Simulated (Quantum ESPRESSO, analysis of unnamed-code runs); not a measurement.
# Vibrations at O_P in GaP (F-43m) from displaced atoms (Quantum ESPRESSO)

Aim: the highest vibrational modes at O_P in GaP (F-43m), charge −1, from forces under small displacements. Model: a cell of 54 host atoms with 1 P taken out and 1 O put in.

Main program and level: Quantum ESPRESSO 7.5; Quantum ESPRESSO plane-wave DFT, PBE, GBRV 1.5 PBE potentials; relaxation and finite-displacement force constants of a defect supercell.

## Step 1: The starting structure

The cell holds 54 atoms: 27 Ga, 26 P and 1 O. Cell: a = 11.657 Å, b = 11.657 Å, c = 11.657 Å, α = 60.0°, β = 60.0°, γ = 60.0°. It derives from GaP. Nearest the centre at fractional (0.583, 0.583, 0.250): O26 at 0.01 Å, Ga45 at 2.35 Å, Ga51 at 2.37 Å, Ga33 at 2.38 Å, Ga49 at 2.41 Å, P38 at 3.87 Å, P30 at 3.88 Å, P10 at 3.88 Å. The cell carries charge −1.

The host's cell was relaxed beforehand at this level; the supercell's shortest repeat is 11.7 Å, and it is sampled at the zone centre.

## Step 2: Relaxation

Harmonic modes want a structure without forces; the start is slightly displaced and has no symmetry.

File pw.in:

```
&CONTROL
  calculation = 'relax'
  prefix = 'pwscf'
  outdir = './tmp'
  pseudo_dir = './pseudo'
  tprnfor = .true.
  disk_io = 'low'
  nstep = 90
  forc_conv_thr = 0.00047
  etot_conv_thr = 0.0001
/
&SYSTEM
  ibrav = 0
  nat = 54
  ntyp = 3
  ecutwfc = 45
  ecutrho = 360
  nbnd = 333
  occupations = 'smearing'
  smearing = 'fd'
  degauss = 0.00073499
  tot_charge = -1
  nosym = .true.
/
&ELECTRONS
  conv_thr = 5d-08
  electron_maxstep = 100
  mixing_beta = 0.5
/
&IONS
  ion_dynamics = 'bfgs'
/
ATOMIC_SPECIES
Ga    69.7230 ga_pbe_v1.4.uspp.F.UPF
P     30.9738 p_pbe_v1.5.uspp.F.UPF
O     15.9990 o_pbe_v1.2.uspp.F.UPF
CELL_PARAMETERS angstrom
   0.0000000000    8.2425053631    8.2425053631
   8.2425053631    0.0000000000    8.2425053631
   8.2425053631    8.2425053631    0.0000000000
ATOMIC_POSITIONS angstrom
Ga     0.0000184523    0.0044811831   -0.0041120678
P      4.1078938040    4.1144326198    4.1063779832
Ga     2.7484039417    2.7676050164   -0.0073830978
P      6.8594473457    6.8761021000    4.1266059867
Ga     5.4965847891    5.4810465547   -0.0004387773
P      9.6266858048    9.5960930387    4.1143884451
Ga     2.7189834466   -0.0193430661    2.7198757621
P      6.8652281023    4.1022409843    6.8728234346
Ga     5.4973548417    2.7446978235    2.7097503920
P      9.6081758635    6.8680269550    6.8704541040
Ga     8.2195533266    5.4878372762    2.7328240015
P     12.3516254860    9.6321697363    6.8566414491
Ga     5.4945157498    0.0132658480    5.4862495689
P      9.6145807277    4.1229096437    9.6172129835
Ga     8.2241295257    2.7486438911    5.5153859267
P     12.3405508744    6.8816452096    9.6180465673
Ga    10.9803850949    5.5250098236    5.5064374711
P     15.0932704988    9.6173740004    9.6249066007
Ga    -0.0028317319    2.7577454417    2.7465040279
P      4.1312613950    6.8903323081    6.8586195355
Ga     2.7505488668    5.4880539617    2.7494108139
P      6.8509465513    9.6075667330    6.8658115296
Ga     5.5084850335    8.2596836932    2.7276488708
P      9.6043366214   12.3734615960    6.8388681725
Ga     2.7405542397    2.7460424838    5.5138588000
O      6.8790955277    6.8638462679    9.6107276185
Ga     5.4912506444    5.5178565164    5.4885832012
P      9.6117010511    9.6215450929    9.6144447002
Ga     8.2395460997    8.2257943559    5.4948307534
P     12.3571043263   12.3812499613    9.6260525845
Ga     5.4946414212    2.7575275030    8.2374073198
P      9.6320381523    6.8686734758   12.3725087799
Ga     8.2231419644    5.5002037761    8.2171823013
P     12.3332281104    9.6116891038   12.3502591305
Ga    10.9924679427    8.2761767125    8.2300295154
P     15.1019006785   12.3668391038   12.3711532440
Ga    -0.0026460910    5.4919146204    5.5055405197
P      4.1290512961    9.6007511194    9.6150685371
Ga     2.7480310904    8.2266880937    5.4989011619
P      6.8558851221   12.3783390452    9.6191474456
Ga     5.4963431727   10.9811417255    5.4932244280
P      9.5862900625   15.0942887203    9.6216988539
Ga     2.7155732821    5.5077027032    8.2163139159
P      6.8801055468    9.6035738014   12.3754429109
Ga     5.4969678435    8.2194528390    8.2612425943
P      9.6378818643   12.3627709710   12.3596493005
Ga     8.2401073586   10.9753798659    8.2589841645
P     12.3556146656   15.1104919761   12.3518585986
Ga     5.4856124789    5.4758376981   11.0088631905
P      9.6139449433    9.6307450812   15.1114597013
Ga     8.2320893102    8.2376050842   10.9816036850
P     12.3638774311   12.3581290420   15.1067610066
Ga    10.9693285305   10.9779044619   11.0148180140
P     15.1011913341   15.0954484255   15.1163197273
K_POINTS gamma
```

Launch:

```bash
> OMP_NUM_THREADS=1 mpirun -n 4 pw.x -in pw.in > pw.out
```

What it wrote:

```text
[shortened: banners, details of potentials and solvers, and blank lines are left out]
     gamma-point specific algorithms are used
     one sub-group per band group will be used
     scalapack distributed-memory algorithm (size of sub-group:  2*  2 procs)
     bravais-lattice index     =            0
     lattice parameter (alat)  =      22.0279  a.u.
     unit-cell volume          =    7557.9552 (a.u.)^3
     number of atoms/cell      =           54
     number of atomic types    =            3
     number of electrons       =       650.00
     number of Kohn-Sham states=          333
     kinetic-energy cutoff     =      45.0000  Ry
     charge density cutoff     =     360.0000  Ry
     scf convergence threshold =      5.0E-08
     mixing beta               =       0.5000
     number of iterations used =            8  plain     mixing
     energy convergence thresh.=      1.0E-04
     force convergence thresh. =      4.7E-04
     Exchange-correlation= SLA  PW   PBE  PBE
                           (   1   4   3   4   0   0   0)
     nstep                     =           90
     crystal axes: (cart. coord. in units of alat)
               a(1) = (   0.000000   0.707107   0.707107 )
               a(2) = (   0.707107   0.000000   0.707107 )
               a(3) = (   0.707107   0.707107   0.000000 )
     PseudoPot. # 1 for Ga read from file:
     ga_pbe_v1.4.uspp.F.UPF
     Pseudo is Ultrasoft + core correction, Zval = 19.0
[...]
PseudoPot. # 2 for P  read from file:
     p_pbe_v1.5.uspp.F.UPF
     Pseudo is Ultrasoft + core correction, Zval =  5.0
[...]
PseudoPot. # 3 for O  read from file:
     o_pbe_v1.2.uspp.F.UPF
     Pseudo is Ultrasoft + core correction, Zval =  6.0
[...]
atomic species   valence    mass     pseudopotential
     Ga               19.00    69.72300     Ga( 1.00)
     P                 5.00    30.97380     P ( 1.00)
     O                 6.00    15.99900     O ( 1.00)
     No symmetry found
     site n.     atom                  positions (alat units)
         1        Ga     tau(   1) = (   0.0000016   0.0003844  -0.0003528  )
         2        P      tau(   2) = (   0.3524074   0.3529683   0.3522773  )
         3        Ga     tau(   3) = (   0.2357797   0.2374269  -0.0006334  )
         4        P      tau(   4) = (   0.5884572   0.5898860   0.3540126  )
[...]
number of k points=     1  Fermi-Dirac smearing, width (Ry)=  0.0007
                       cart. coord. in units 2pi/alat
        k(    1) = (   0.0000000   0.0000000   0.0000000), wk =   2.0000000
     Dense  grid:   435796 G-vectors     FFT dimensions: ( 135, 135, 135)
     Smooth grid:   154182 G-vectors     FFT dimensions: (  96,  96,  96)
     starting charge     621.9958, renormalised to     650.0000
     Self-consistent Calculation
     iteration #  1     ecut=    45.00 Ry     beta= 0.50
     total energy              =  -11540.64047807 Ry
     estimated scf accuracy    <     211.87892125 Ry
     iteration #  2     ecut=    45.00 Ry     beta= 0.50
     total energy              =  -11643.57837542 Ry
     estimated scf accuracy    <      75.46948287 Ry
     iteration #  3     ecut=    45.00 Ry     beta= 0.50
     total energy              =  -11650.22428252 Ry
     estimated scf accuracy    <       8.20424622 Ry
[...]
estimated scf accuracy    <       0.00022505 Ry
     iteration # 10     ecut=    45.00 Ry     beta= 0.50
     total energy              =  -11650.06609068 Ry
     estimated scf accuracy    <       0.00003039 Ry
[... 123 further cycles ...]
     iteration #  7     ecut=    45.00 Ry     beta= 0.50
     total energy              =  -11650.14704121 Ry
     estimated scf accuracy    <          1.5E-09 Ry
     iteration #  8     ecut=    45.00 Ry     beta= 0.50
     End of self-consistent calculation
          k = 0.0000 0.0000 0.0000 ( 19259 PWs)   bands (ev):
   -86.7551 -86.7548 -86.7547 -86.7502 -86.7501 -86.7500 -86.7500 -86.7500
   -86.7498 -86.7497 -86.7497 -86.7489 -86.7487 -86.7487 -86.7486 -86.7223
   -86.7221 -86.7220 -86.7220 -86.7220 -86.7219 -86.7219 -86.7218 -86.7217
   -86.7216 -86.7216 -86.7213 -86.7179 -86.7178 -86.7177 -86.7176 -86.7175
[...]
the Fermi energy is     7.8022 ev
!    total energy              =  -11650.14704121 Ry
     estimated scf accuracy    <          1.4E-10 Ry
     smearing contrib. (-TS)   =       0.00000000 Ry
     internal energy E=F+TS    =  -11650.14704121 Ry
     The total energy is F=E-TS. E is the sum of the following terms:
     one-electron contribution =  -10818.14458743 Ry
     hartree contribution      =    5631.18403622 Ry
     xc contribution           =   -1473.30116700 Ry
     ewald contribution        =   -4989.88532300 Ry
     convergence has been achieved in   8 iterations
     Forces acting on atoms (cartesian axes, Ry/au):
     atom    1 type  1   force =     0.00015126   -0.00006854   -0.00004412
     atom    2 type  2   force =    -0.00018997   -0.00002618    0.00010169
     atom    3 type  1   force =    -0.00013648    0.00012005   -0.00050646
     atom    4 type  2   force =    -0.00000329    0.00003999    0.00010193
[...]
Total force =     0.002082     Total SCF correction =     0.000118
     Energy error            =      1.8E-05 Ry
     Gradient error          =      5.1E-04 Ry/Bohr
     number of scf cycles    =  16
     number of bfgs steps    =  15
     energy             old  =  -11650.1470232008 Ry
     energy             new  =  -11650.1470412147 Ry
     CASE: energy            _new < energy            _old
     new trust radius        =       0.0034571791 bohr
     new conv_thr            =       0.0000000005 Ry
ATOMIC_POSITIONS (angstrom)
Ga              -0.0056226553        0.0036905942       -0.0043501008
P                4.1180219992        4.1216112923        4.1155398376
Ga               2.7432698210        2.7460486658        0.0113925471
P                6.8615442541        6.8692306810        4.1233699105
[...]
Self-consistent Calculation
     iteration #  1     ecut=    45.00 Ry     beta= 0.50
     total energy              =  -11650.14704602 Ry
     estimated scf accuracy    <       0.00001261 Ry
     iteration #  2     ecut=    45.00 Ry     beta= 0.50
     total energy              =  -11650.14704791 Ry
     estimated scf accuracy    <       0.00001378 Ry
     iteration #  3     ecut=    45.00 Ry     beta= 0.50
     total energy              =  -11650.14705028 Ry
     estimated scf accuracy    <       0.00000066 Ry
[...]
estimated scf accuracy    <       0.00000007 Ry
     iteration #  6     ecut=    45.00 Ry     beta= 0.50
     total energy              =  -11650.14705049 Ry
     estimated scf accuracy    <          3.5E-09 Ry
     iteration #  7     ecut=    45.00 Ry     beta= 0.50
     total energy              =  -11650.14705049 Ry
     estimated scf accuracy    <          1.6E-09 Ry
     iteration #  8     ecut=    45.00 Ry     beta= 0.50
     End of self-consistent calculation
          k = 0.0000 0.0000 0.0000 ( 19259 PWs)   bands (ev):
   -86.7570 -86.7567 -86.7567 -86.7513 -86.7510 -86.7510 -86.7509 -86.7509
   -86.7508 -86.7507 -86.7507 -86.7499 -86.7498 -86.7497 -86.7495 -86.7221
   -86.7221 -86.7220 -86.7220 -86.7219 -86.7219 -86.7218 -86.7217 -86.7217
   -86.7216 -86.7215 -86.7213 -86.7178 -86.7177 -86.7176 -86.7176 -86.7175
[...]
the Fermi energy is     7.8024 ev
!    total energy              =  -11650.14705049 Ry
     estimated scf accuracy    <          2.5E-10 Ry
     smearing contrib. (-TS)   =       0.00000000 Ry
     internal energy E=F+TS    =  -11650.14705049 Ry
     The total energy is F=E-TS. E is the sum of the following terms:
     one-electron contribution =  -10818.03370841 Ry
     hartree contribution      =    5631.12908426 Ry
     xc contribution           =   -1473.30129005 Ry
     ewald contribution        =   -4989.94113628 Ry
     convergence has been achieved in   8 iterations
     Forces acting on atoms (cartesian axes, Ry/au):
     atom    1 type  1   force =     0.00011478   -0.00009120    0.00009643
     atom    2 type  2   force =    -0.00021155   -0.00016676    0.00020127
     atom    3 type  1   force =    -0.00007204    0.00017529   -0.00016465
     atom    4 type  2   force =     0.00010295    0.00004287    0.00003194
[...]
Total force =     0.001514     Total SCF correction =     0.000138
     Energy error            =      9.3E-06 Ry
     Gradient error          =      4.3E-04 Ry/Bohr
     bfgs converged in  17 scf cycles and  16 bfgs steps
     (criteria: energy <  1.0E-04 Ry, force <  4.7E-04 Ry/Bohr)
     End of BFGS Geometry Optimization
     Final energy             =  -11650.1470504877 Ry
Begin final coordinates
ATOMIC_POSITIONS (angstrom)
Ga              -0.0056226553        0.0036905942       -0.0043501008
P                4.1180219992        4.1216112923        4.1155398376
Ga               2.7432698210        2.7460486658        0.0113925471
P                6.8615442541        6.8692306810        4.1233699105
[...]
End final coordinates
   JOB DONE.
```

The job ended after 46 min (4 MPI ranks of Arm Neoverse N1, shared host; peak memory 2.6 GiB).

Relaxation path:

| step | energy less that of the first step (eV) |
| --- | --- |
| 0 | 0.0000 |
| 1 | -0.3267 |
| 2 | -0.6025 |
| 3 | -0.8882 |
| 4 | -1.0497 |
| 5 | -1.0682 |
| 6 | -1.0817 |
| 7 | -1.0941 |
| 8 | -1.0987 |
| 9 | -1.0993 |
| 10 | -1.0999 |
| 11 | -1.1005 |
| 12 | -1.1007 |
| 13 | -1.1009 |
| 14 | -1.1011 |
| 15 | -1.1013 |
| 16 | -1.1014 |

The atoms that moved most (Å):

| atom | dx | dy | dz | length |
| --- | --- | --- | --- | --- |
| Ga49 | 0.141 | 0.156 | -0.157 | 0.262 |
| Ga33 | -0.119 | 0.131 | 0.160 | 0.239 |
| Ga51 | -0.128 | -0.133 | -0.128 | 0.225 |
| Ga45 | 0.129 | -0.118 | 0.114 | 0.209 |
| P32 | -0.056 | 0.013 | -0.045 | 0.073 |
| P8 | 0.012 | 0.058 | 0.031 | 0.067 |
| P36 | -0.011 | 0.032 | -0.045 | 0.057 |
| P28 | -0.037 | -0.040 | 0.015 | 0.056 |

First to last step the energy falls by 1.101 eV; the largest move, 0.26 Å, is that of Ga49.

## Step 3: Displaced atoms

Forces at +u and −u give one row of force constants by a central difference; the threshold is tighter, since small differences of forces are read.

5 atoms, the light atom and those nearest to it (O26, Ga33, Ga45, Ga49 and Ga51) are moved by ±0.015 Å along x, y and z, one at a time: 30 runs. The first:

File pw.in:

```
&CONTROL
  calculation = 'scf'
  prefix = 'pwscf'
  outdir = './tmp'
  pseudo_dir = './pseudo'
  tprnfor = .true.
  disk_io = 'low'
/
&SYSTEM
  ibrav = 0
  nat = 54
  ntyp = 3
  ecutwfc = 45
  ecutrho = 360
  nbnd = 333
  occupations = 'smearing'
  smearing = 'fd'
  degauss = 0.00073499
  tot_charge = -1
  nosym = .true.
/
&ELECTRONS
  conv_thr = 1d-09
  electron_maxstep = 100
  mixing_beta = 0.5
  startingpot = 'file'
  startingwfc = 'file'
/
ATOMIC_SPECIES
Ga    69.7230 ga_pbe_v1.4.uspp.F.UPF
P     30.9738 p_pbe_v1.5.uspp.F.UPF
O     15.9990 o_pbe_v1.2.uspp.F.UPF
CELL_PARAMETERS angstrom
   0.0000000000    8.2425053631    8.2425053631
   8.2425053631    0.0000000000    8.2425053631
   8.2425053631    8.2425053631    0.0000000000
ATOMIC_POSITIONS angstrom
Ga    -0.0056226553    0.0036905942   -0.0043501008
P      4.1180219992    4.1216112923    4.1155398376
[... 23 atom lines left out ...]
O      6.8803035312    6.8629100003    9.6178845368
[... 5 atom lines left out ...]
P      9.5760442570    6.8821313355   12.3273628478
Ga     8.1040500679    5.6315924700    8.3771637665
[... 11 atom lines left out ...]
Ga     5.6259590613    8.1017220327    8.3756252068
[... 3 atom lines left out ...]
Ga     5.6263804490    5.6317125418   10.8517991888
[... 1 atom line left out ...]
Ga     8.1038693685    8.1049134533   10.8533566838
[... 2 atom lines left out ...]
P     15.1048077412   15.1126910465   15.1027615399
K_POINTS gamma
```

What it wrote:

```text
[shortened: banners, details of potentials and solvers, and blank lines are left out]
[banner, memory and clock lines left out]
     gamma-point specific algorithms are used
     one sub-group per band group will be used
     bravais-lattice index     =            0
     lattice parameter (alat)  =      22.0279  a.u.
     unit-cell volume          =    7557.9552 (a.u.)^3
     number of atoms/cell      =           54
     number of atomic types    =            3
     number of electrons       =       650.00
     number of Kohn-Sham states=          333
     kinetic-energy cutoff     =      45.0000  Ry
     charge density cutoff     =     360.0000  Ry
     scf convergence threshold =      1.0E-09
     mixing beta               =       0.5000
     number of iterations used =            8  plain     mixing
     Exchange-correlation= SLA  PW   PBE  PBE
                           (   1   4   3   4   0   0   0)
     crystal axes: (cart. coord. in units of alat)
[...]
The initial density is read from file :
     ./tmp/pwscf.save/charge-density
     Self-consistent Calculation
     iteration #  1     ecut=    45.00 Ry     beta= 0.50
     total energy              =  -11650.13914552 Ry
     estimated scf accuracy    <       0.03156134 Ry
     iteration #  2     ecut=    45.00 Ry     beta= 0.50
[...]
total energy              =  -11650.14703085 Ry
     estimated scf accuracy    <          9.8E-09 Ry
     iteration # 11     ecut=    45.00 Ry     beta= 0.50
[...]
k = 0.0000 0.0000 0.0000 ( 19259 PWs)   bands (ev):
   -86.7570 -86.7568 -86.7567 -86.7514 -86.7512 -86.7510 -86.7509 -86.7509
[...]
the Fermi energy is     7.8023 ev
!    total energy              =  -11650.14703086 Ry
     estimated scf accuracy    <          9.4E-10 Ry
[...]
convergence has been achieved in  11 iterations
     Forces acting on atoms (cartesian axes, Ry/au):
     atom    1 type  1   force =     0.00008505   -0.00007544    0.00009296
[...]
Total force =     0.002195     Total SCF correction =     0.000219
```

Elapsed: 3 min, on 4 MPI ranks; peak memory 2.4 GiB.

Force on O26 when it is itself moved (eV/Å):

| move | Fx | Fy | Fz |
| --- | --- | --- | --- |
| −x | 0.0389 | 0.0115 | -0.0093 |
| +x | -0.0366 | 0.0105 | -0.0072 |
| −y | 0.0016 | 0.0493 | -0.0084 |
| +y | 0.0006 | -0.0273 | -0.0082 |
| −z | 0.0000 | 0.0109 | 0.0296 |
| +z | 0.0021 | 0.0111 | -0.0461 |

The 30 runs took 1.8 h together.

## Step 4: The modes

The force constants among the moved atoms are symmetrised, corrected on the diagonal by the sum over all atoms, weighted by the masses and diagonalised.

Frequencies (cm⁻¹): 121, 122, 123, 174, 175, 176, 180, 180, 180, 180, 180, 214, 224, 226, 229.

The highest, neighbours within 1.3 cm⁻¹ together:

| mode (cm⁻¹) | modes | mostly on | share |
| --- | --- | --- | --- |
| 229 | 1 | O26 | 0.73 |
| 226 | 1 | O26 | 0.71 |
| 224 | 1 | O26 | 0.68 |
| 214 | 1 | 4 Ga atoms | 1.00 |
| 180 | 5 | 4 Ga atoms | 1.00 |
| 175 | 3 | 4 Ga atoms | 0.84 |

With one mass changed (modes that lie mostly on that atom and can be followed):

| atom | new mass (u) | mode (cm⁻¹) | with the new mass (cm⁻¹) | old over new |
| --- | --- | --- | --- | --- |
| O26 | 17.999 | 229 | 220 | 1.041 |
| O26 | 17.999 | 226 | 218 | 1.040 |
| O26 | 17.999 | 224 | 216 | 1.038 |

## Step 5: Results

```yaml
atoms_displaced: 5
highest_modes: 229, 226, 224, 214 cm⁻¹
highest_mode_lies_on: O26, share 0.73
```

In words: The highest mode lies at 229 cm⁻¹, with a share of 0.73 on O26. In the relaxed cell the nearest neighbours of O26 are Ga49 at 2.14 Å, Ga33 at 2.14 Å and Ga51 at 2.15 Å. A mass of 18.00 u on O26 moves the 229 cm⁻¹ mode to 220 cm⁻¹, a ratio of 1.041 against 1.061 for the atom alone on a fixed wall. The host's spectrum isn't part of this session; modes inside it are discrete here only because the other atoms are held. The runs told in this session's steps took 2.5 h of wall time together, on 4 MPI ranks. Limits: harmonic modes at zero temperature, one cell at the zone centre, and PBE's own bond lengths, which move frequencies by a few per cent; hydrogen in a bridge or a short hydrogen bond is strongly anharmonic, and modes on the outer displaced atoms depend on the cut.

[Logs are printed without paths, hosts, clocks, repeated set-up lines and the standing remarks that a program may print on its own settings, such as how far it seeks lower states.]

[Hosts, paths, dates, database ids (printed as entryN), source tags and the programs' standing remarks are cut or masked in the printed files.]
